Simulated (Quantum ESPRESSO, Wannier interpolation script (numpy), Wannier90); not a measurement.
# MnAu: intrinsic Hall effects, part 3 of 3

How large a transverse current does the Berry curvature of MnAu drive, and how does it follow the filling?

Quantum ESPRESSO and Wannier90; PBE, plane waves, spinors with spin–orbit coupling; Wannier interpolation.

So far. Step 2 (The state with spin–orbit coupling): The run ends ferromagnetic, in the typed pattern.

## (9) Berry-phase sums

Level of this step: Wannier interpolation of PBE plane-wave DFT on spinors with spin-orbit coupling, PseudoDojo norm-conserving fully relativistic potentials; rigid bands, intrinsic parts; majority spin along the axis (Wannier interpolation script (numpy)).

Now the model is summed over the zone. Several meshes show the convergence; the finer ones use the symmetry of the state to skip equivalent points.

A script takes Wannier90's subspace and gauge as they are, with no iterations of its own, and reads the exact spin matrices. Pairs of states closer than 0.02 eV are damped in the spin and orbital sums (the key broadening serves the optics alone). Meshes are rounded to multiples of the Wannier mesh, and the results are averaged over the point group, which imposes its zeros and equalities. Vectors are given as (σ_yz, σ_zx, σ_xy). The axis is that of the majority spin, which the programs print as a positive magnetization (up less down electrons); the magnetic moment of electrons points against their spin, so papers that count along it give the other sign.

File berry.in:

```
seed = w
model = wannier90
reduce_mesh = true
fermi_energy = 17.10309
temperature = 300
threads = 4
electrons = 18
moments = 4.003 -0.000 -0.000  0.089 -0.000 -0.000
meshes = 24 24 24  52 52 52  76 76 76
outer_window = 7.77 55.31
frozen_window = 7.77 20.1
broadening = 0.1
plane = -0.5 -0.5 -0.0  1 0 0  0 1 0
plane_points = 61
node_window = 0.2
node_mesh = 14
```

The run is started by

```sh
$ python berry.py berry.in
```

The log of the run:

```text
Wannier interpolation of Berry-phase quantities

 bands 74, functions 36, k-points 64 (4 4 4), neighbours 6
 states in the outer window: 64 to 73; frozen: 20 to 25
 subspace: Omega_I = 25.3791 A^2 [...]; least singular value of the projections 2.06e-01; [...]; share on the trial orbitals 0.9903
 total spread 44.1570 A^2
   n      centre (A)                     spread (A^2)
   1    1.5944    1.5944    1.6549     1.8313
   2    1.5944    1.5944    1.6549     1.8313
   3    1.5944    1.5944    1.6549     1.8927
   4    1.5944    1.5944    1.6549     1.8927
   5    1.5944    1.5944    1.6549     1.8524
   6    1.5944    1.5944    1.6549     1.8524
[...]
sums are averaged over 8 operations of the point group (4 with time reversal)
 Fermi level of the model for 18 electrons at 300 K: 17.1232 eV (+20 meV from the typed one)
 model ready after 10 s

 anomalous Hall conductivity at the Fermi level (S/cm)
   mesh            T = 0: yz          zx          xy    |  T: yz          zx          xy       seconds   points summed
   24   24   24       -240.1         0.0         0.0  |      -220.0         0.0         0.0       8.9     13824
   52   52   52       -156.6         0.0         0.0  |      -205.3         0.0         0.0      13.7     21952
   76   76   76       -206.1         0.0         0.0  |      -222.7         0.0         0.0      39.4     64000
 mesh 24 24 24: spin Hall z:xy x:yz y:zx    -121.6     113.0      97.3; orbital     700.7     776.5     672.3; Nernst  -2.067   0.000   0.000
 mesh 52 52 52: spin Hall z:xy x:yz y:zx    -166.5     144.3     157.0; orbital     813.1     796.3     724.1; Nernst  -1.013   0.000   0.000
 mesh 76 76 76: spin Hall z:xy x:yz y:zx    -147.9     142.2     169.8; orbital     800.1     787.3     720.1; Nernst  -1.171   0.000   0.000
 largest part removed by the averaging on the shifted mesh 24 24 24 (noise of model and mesh): ahc 1, shc 31, ohc 11

 at the Fermi level, T = 300 K: states below 18.000, density of states 1.035 /eV a cell
 anomalous Nernst conductivity yz zx xy (A/(m K)):    -1.171     0.000     0.000
 plasma energies xx yy zz (eV):    6.698    6.681    6.662
 spin moment of the model (muB):    4.180    0.000    0.000
 orbital moment about the atoms (muB):   0.0391   0.0000   0.0000
 spin Hall conductivity ((hbar/e) S/cm); rows current, columns field
   x         0.0        0.0        0.0
             0.0        0.0      142.2
             0.0     -139.7        0.0
   y         0.0        0.0      171.0
             0.0        0.0        0.0
           169.8        0.0        0.0
   z         0.0     -147.9        0.0
          -201.2        0.0        0.0
             0.0        0.0        0.0
 orbital (atom-centred) Hall conductivity ((hbar/e) S/cm); rows current, columns field
   x         0.0        0.0        0.0
             0.0        0.0      787.3
             0.0     -663.7        0.0
   y         0.0        0.0     -709.6
             0.0        0.0        0.0
           720.1        0.0        0.0
   z         0.0      800.1        0.0
          -860.6        0.0        0.0
             0.0        0.0        0.0
[...]
curvature map on 61 x 61 points: largest |Omega| x y z (A^2)       42.5       34.5        0.0

 touching points of neighbouring bands within 0.2 eV: 21 found (4 s; the search isn't exhaustive)
    k (fractional)              lower band  E-EF (eV)  Chern number
   0.2738   0.3829   0.3648       18      -0.100 line or unresolved
   0.0000  -0.4210   0.3800       19      -0.018 line or unresolved
   0.2738  -0.3829   0.3648       18      -0.100 line or unresolved
   0.3500   0.3350   0.3448       18      -0.067 line or unresolved
  -0.2738   0.3829   0.3648       18      -0.100 line or unresolved
  -0.2738  -0.3829  -0.3648       18      -0.100 line or unresolved
   0.0000  -0.4139  -0.3457       19       0.164 line or unresolved
   0.0000   0.3747  -0.4012       19       0.153 line or unresolved
   0.2738   0.3829  -0.3648       18      -0.100 line or unresolved
  -0.3500  -0.3350  -0.3448       18      -0.067 line or unresolved
   0.5000   0.1627   0.3518       18      -0.055 line or unresolved
   0.3500   0.3350  -0.3448       18      -0.067 line or unresolved
  -0.3500   0.3350   0.3448       18      -0.067 line or unresolved
  -0.5000  -0.2532  -0.2806       18       0.140 line or unresolved
  -0.5000  -0.2228   0.3056       18       0.098 line or unresolved
   0.3500  -0.3350   0.3448       18      -0.067 line or unresolved
   0.5000   0.2457   0.2870       18       0.131 line or unresolved
   0.0000   0.4206  -0.3969       19      -0.093 line or unresolved
   0.0000   0.4086   0.4073       19      -0.069 line or unresolved
  -0.5000   0.3623   0.1677       18       0.086 line or unresolved
  -0.5000  -0.3236  -0.2126       18       0.157 line or unresolved

 done after 79 s
```

It took 79 s on 4 threads of Intel Xeon Platinum 8375C at 2.90GHz (Ice Lake), shared host; peak memory 0.36 GiB.

Counting electrons on the dense mesh moves the Fermi energy by +20 meV from the typed one; the mesh and smearing of the self-consistent run and the miss of the model all enter. All sums of the script use the moved value.

The model follows the run's bands within 1.5 eV of the Fermi energy to 15 meV r.m.s. and 84 meV at worst, inside the 50 and 400 meV that were set as limits.

On the meshes from coarse to fine the Hall conductivity along the spin axis at 300 K reads -220, -205 and -223 S/cm. The last step changes it by about 8 %.

On the meshes from coarse to fine the spin Hall component x:yz at 300 K reads 113, 144 and 142 (hbar/e) S/cm. The last step changes it by about 1 %.

T = 300 K, mesh [76, 76, 76]. The anomalous Hall conductivity, yz by shift of the Fermi energy, zero at the neutral filling:

shift of the Fermi energy (eV), anomalous Hall conductivity, yz (S/cm) and a bar from the least value:
```
    -1.50        155 ########################
    -1.40        303 ##############################
    -1.35        305 ##############################
    -1.25        242 ############################
    -1.20        210 ##########################
    -1.10        116 #######################
    -1.00        108 #######################
    -0.95         61 #####################
    -0.85       -100 ###############
    -0.75       -200 ###########
    -0.70       -249 #########
    -0.60       -332 ######
    -0.55       -360 #####
    -0.45       -446 ##
    -0.35       -503 
    -0.30       -492 
    -0.20       -389 ####
    -0.10       -367 #####
    -0.05       -312 #######
     0.00       -223 ##########
     0.05       -147 #############
     0.10        -73 ################
     0.20        -56 #################
     0.30       -216 ###########
     0.35       -235 ##########
     0.45       -168 ############
     0.55       -109 ###############
     0.60       -197 ###########
     0.70       -299 ########
     0.75       -346 ######
     0.85       -347 ######
     0.95        -94 ###############
     1.00          8 ###################
     1.10        173 #########################
     1.20        142 ########################
     1.25        137 ########################
     1.35        224 ###########################
     1.40        236 ###########################
     1.50        182 #########################
```

T = 300 K, mesh [76, 76, 76]. Spin Hall conductivity, x:yz against shift of the Fermi energy, zero at the neutral filling:

```csv
shift of the Fermi energy (eV),"spin Hall conductivity, x:yz ((hbar/e) S/cm)"
-1.50,425
-1.40,411
-1.35,416
-1.25,398
-1.20,377
-1.10,377
-1.00,417
-0.95,414
-0.85,393
-0.75,342
-0.70,315
-0.60,255
-0.55,225
-0.45,168
-0.35,118
-0.30,105
-0.20,111
-0.10,132
-0.05,136
0.00,142
0.05,148
0.10,151
0.20,207
0.30,270
0.35,280
0.45,279
0.55,252
0.60,211
0.70,104
0.75,40.8
0.85,-19.9
0.95,-44.8
1.00,-42.3
1.10,-3.6
1.20,-13.3
1.25,-23.5
1.35,-22.7
1.40,-8.9
1.50,-6.1
```

Sign(Ω) log10(1 + |Ω|/Å²), Ω along x of the filled states over k along [1.0, 0.0, 0.0] and k along [0.0, 1.0, 0.0].

Ten even steps from '0' (-0.47) to '9' (1.05), each cell a mean:
```
443222222222222222222222222344
349643222222211112222222346943
358013443321111111123344310853
335302333321100001123333203533
233323333333333333333333323332
223222333333333333333333222322
222222222333333333333222222222
222222222233333333332222222222
222222222223333333322222222222
111122222223333333322222221111
111133222223333333322222331111
111133222223333333322222331111
111122222223333333322222221111
222222222223333333322222222222
222222222233333333332222222222
222222222333333333333222222222
223222333333333333333333222322
233323333333333333333333323332
335302333321100001123333203533
358013443321111111123344310853
349643222222211112222222346943
443222222222222222222222222344
```
Columns: k along [1.0, 0.0, 0.0] from -0.5 to 0.5; rows upwards: k along [0.0, 1.0, 0.0] from -0.5 to 0.5.

Touching points found near the Fermi energy:

```
     k1       k2       k3  lower band of the model  E - EF (eV)  Chern number (0: line or unresolved)
 0.2738   0.3829   0.3648                       18         -0.1                                     0
      0   -0.421     0.38                       19       -0.018                                     0
 0.2738  -0.3829   0.3648                       18         -0.1                                     0
   0.35    0.335   0.3448                       18       -0.067                                     0
-0.2738   0.3829   0.3648                       18         -0.1                                     0
-0.2738  -0.3829  -0.3648                       18         -0.1                                     0
      0  -0.4139  -0.3457                       19        0.164                                     0
      0   0.3747  -0.4012                       19        0.153                                     0
 0.2738   0.3829  -0.3648                       18         -0.1                                     0
  -0.35   -0.335  -0.3448                       18       -0.067                                     0
    0.5   0.1627   0.3518                       18       -0.055                                     0
   0.35    0.335  -0.3448                       18       -0.067                                     0
  -0.35    0.335   0.3448                       18       -0.067                                     0
   -0.5  -0.2532  -0.2806                       18         0.14                                     0
   -0.5  -0.2228   0.3056                       18        0.098                                     0
   0.35   -0.335   0.3448                       18       -0.067                                     0
    0.5   0.2457    0.287                       18        0.131                                     0
      0   0.4206  -0.3969                       19       -0.093                                     0
      0   0.4086   0.4073                       19       -0.069                                     0
   -0.5   0.3623   0.1677                       18        0.086                                     0
   -0.5  -0.3236  -0.2126                       18        0.157                                     0
```

## (10) Spin Hall conductivity by postw90

postw90 gives one component by its own formula, as a check of size and sign.

File w.win:

```
(the same file with)
berry = true
berry_task = shc
shc_method = qiao
berry_kmesh = 20 20 20
shc_alpha = 1
shc_beta = 2
shc_gamma = 3
kubo_adpt_smr = false
kubo_smr_fixed_en_width = 0.1
fermi_energy_min = 16.1031
fermi_energy_max = 18.1031
fermi_energy_step = 0.1
```

The run is started by

```sh
$ OMP_NUM_THREADS=1 mpirun -n 4 postw90.x w > shc.out
```

The log of the run:

```text
[excerpt: banners, tables of k-points and intermediate centres left out]
                                    SYSTEM
                                    ------
                              Lattice Vectors (Ang)
                    a_1     3.188725   0.000000   0.000000
                    a_2     0.000000   3.188725   0.000000
                    a_3     0.000000   0.000000   3.309863
                   Unit Cell Volume:      33.65458  (Ang^3)
                        Reciprocal-Space Vectors (Ang^-1)
                    b_1     1.970438   0.000000   0.000000
                    b_2     0.000000   1.970438   0.000000
                    b_3     0.000000   0.000000   1.898322
 *----------------------------------------------------------------------------*
 |   Site       Fractional Coordinate          Cartesian Coordinate (Ang)     |
 +----------------------------------------------------------------------------+
 | mn   1   0.50000   0.50000   0.50000   |    1.59436   1.59436   1.65493    |
 | au   1   0.00000   0.00000   0.00000   |    0.00000   0.00000   0.00000    |
 *----------------------------------------------------------------------------*
 *-------------------------------- POSTW90 -----------------------------------*
 |  Number of Wannier Functions               :                36             |
 |  Number of electrons per state             :                 1             |
 |  Scissor shift applied to conduction bands :             0.000             |
 |  Number of valence bands                   :       not defined             |
 |  Fermi energy     :      21 steps from   16.103 to   18.103 eV             |
 |  Output verbosity (1=low, 5=high)          :                 1             |
 |  Timing Level (1=low, 5=high)              :                 1             |
[... cut ...]
 +----------------------------------------------------------------------------+
 | Completeness relation is fully satisfied [Eq. (B1), PRB 56, 12847 (1997)]  |
 +----------------------------------------------------------------------------+
 |                  b_k Vectors (Ang^-1) and Weights (Ang^2)                  |
 |                  ----------------------------------------                  |
 |            No.         b_k(x)      b_k(y)      b_k(z)        w_b           |
 |            ---        --------------------------------     --------        |
 +----------------------------------------------------------------------------+
 |                           b_k Directions (Ang^-1)                          |
 |                           -----------------------                          |
 |            No.           x           y           z                         |
 |            ---        --------------------------------                     |
 +----------------------------------------------------------------------------+
 Reading restart information from file w.chk :
 written on   at 22:34:09 ... done
 Reading overlaps from w.mmn in get_AA_R
 Reading spin matrices from w.spn in get_SS_R : Created
 Reading spin matrices from w.spn in get_SHC_R : Created
 Reading overlaps from w.mmn in get_SHC_R
 Properties calculated in module  b e r r y
   * Spin Hall Conductivity
     Qiao's SHC (Phys.Rev.B 98.214402)
     Fermi energy scan
 Calculation started
 Interpolation grid: 20 20 20
 Using fixed smearing
       fixed smearing width    0.100 eV
 Output data files related to Spin Hall conductivity:
   * w-shc-fermiscan.dat
 All done: postw90 exiting
```

Hardware: 4 MPI ranks.

The component asked for, z:xy, has its spin off the axis of the moments.

T = 0 K, mesh [20, 20, 20]. Table of spin Hall conductivity, z:xy by shift of the Fermi energy, zero at the Fermi energy typed for the model:

```csv
shift of the Fermi energy (eV),"spin Hall conductivity, z:xy ((hbar/e) S/cm)"
-1.000,369
-0.900,237
-0.800,250
-0.700,190
-0.600,-6.7
-0.500,41.1
-0.400,-21.6
-0.300,43.3
-0.200,-89.2
-0.100,-304
0.000,-44.9
0.100,-117
0.200,-231
0.300,-161
0.400,-239
0.500,-30.6
0.600,-77.4
0.700,98.2
0.800,396
0.900,419
1.000,978
```

The scan is centred on the Fermi energy typed for the model. At zero temperature and on this coarse mesh it is a rough check: at zero shift it gives -44.9, and the dense sum at 300 K gave -148 for this component, at a Fermi energy moved by +20 meV. The two also damp close pairs of states differently (0.1 and 0.02 eV), which matters where spin–orbit splittings are that small.

## (11) Size in conductance quanta

The volume an atom is 16.83 Å³, and its cube root, d = 2.56 Å, serves as a length scale. One conductance quantum over that length gives (e²/h)/d = 3.874×10⁻⁵ S / 2.56×10⁻⁸ cm = 1513 S/cm. The computed -223 S/cm is -0.15 of that. For a sample with a resistivity of 50 μΩ cm (σ = 2×10⁴ S/cm, a value assumed for the example) the Hall angle would be -223/20000 = -1.1 %.

## (12) Results

```json
{
 "state": "ferromagnetic",
 "anomalous Hall conductivity at 300 K (yz, zx, xy)": "-223, 0, 0 S/cm",
 "anomalous Nernst conductivity at 300 K": "-1.2, 0, 0 A/(m K), in doubt",
 "spin Hall conductivity x:yz (spin:current,field) at 300 K": "142 (hbar/e) S/cm",
 "Wannier functions": "36, miss along the path 15 meV r.m.s. near the Fermi energy"
}
```

In words: At 300 K the intrinsic Hall conductivity along the spin axis is -223 S/cm. The spin Hall conductivity x:yz is 142 (hbar/e) S/cm. In doubt: the Nernst value (the coarsest mesh lies far off, so two meshes alone agree; not checked against a second model). A shift of the Fermi energy by ±0.1 eV moves the largest component between -367 and -73.4 S/cm, so doping, disorder or another functional can change it much. The curvature on the map reaches about 43 Å². In the results only the spin Hall component with the spin along the moments is given; where spin–orbit splittings are small, it also hangs on the damping of close pairs (0.02 eV here). Only the intrinsic part is computed; wherever there are carriers, scattering adds side-jump and skew parts of either sign. The typed magnetic state was kept; it was not shown to be the lowest, and a real sample may order otherwise. The cell comes from a database of computed structures and need not be a phase that has been made.

[Logs and program files are shortened in this print: banners, set-up blocks, solver, clock and traceback lines can be left out without a mark of their own.]

[Logs are printed without paths, hosts, clocks, repeated set-up lines and the standing remarks that a program may print on its own settings, such as how far it seeks lower states.]

[Hosts, paths, dates, database ids (printed as entryN), source tags and the programs' standing remarks are cut or masked in the printed files.]

[Where a cell is said to come from a database of computed structures, the database is the Materials Project.]

[Lattice constants of own cells that a recipe calls measured were typed without a cited source.]

[This study's Quantum ESPRESSO runs used version 7.5.]
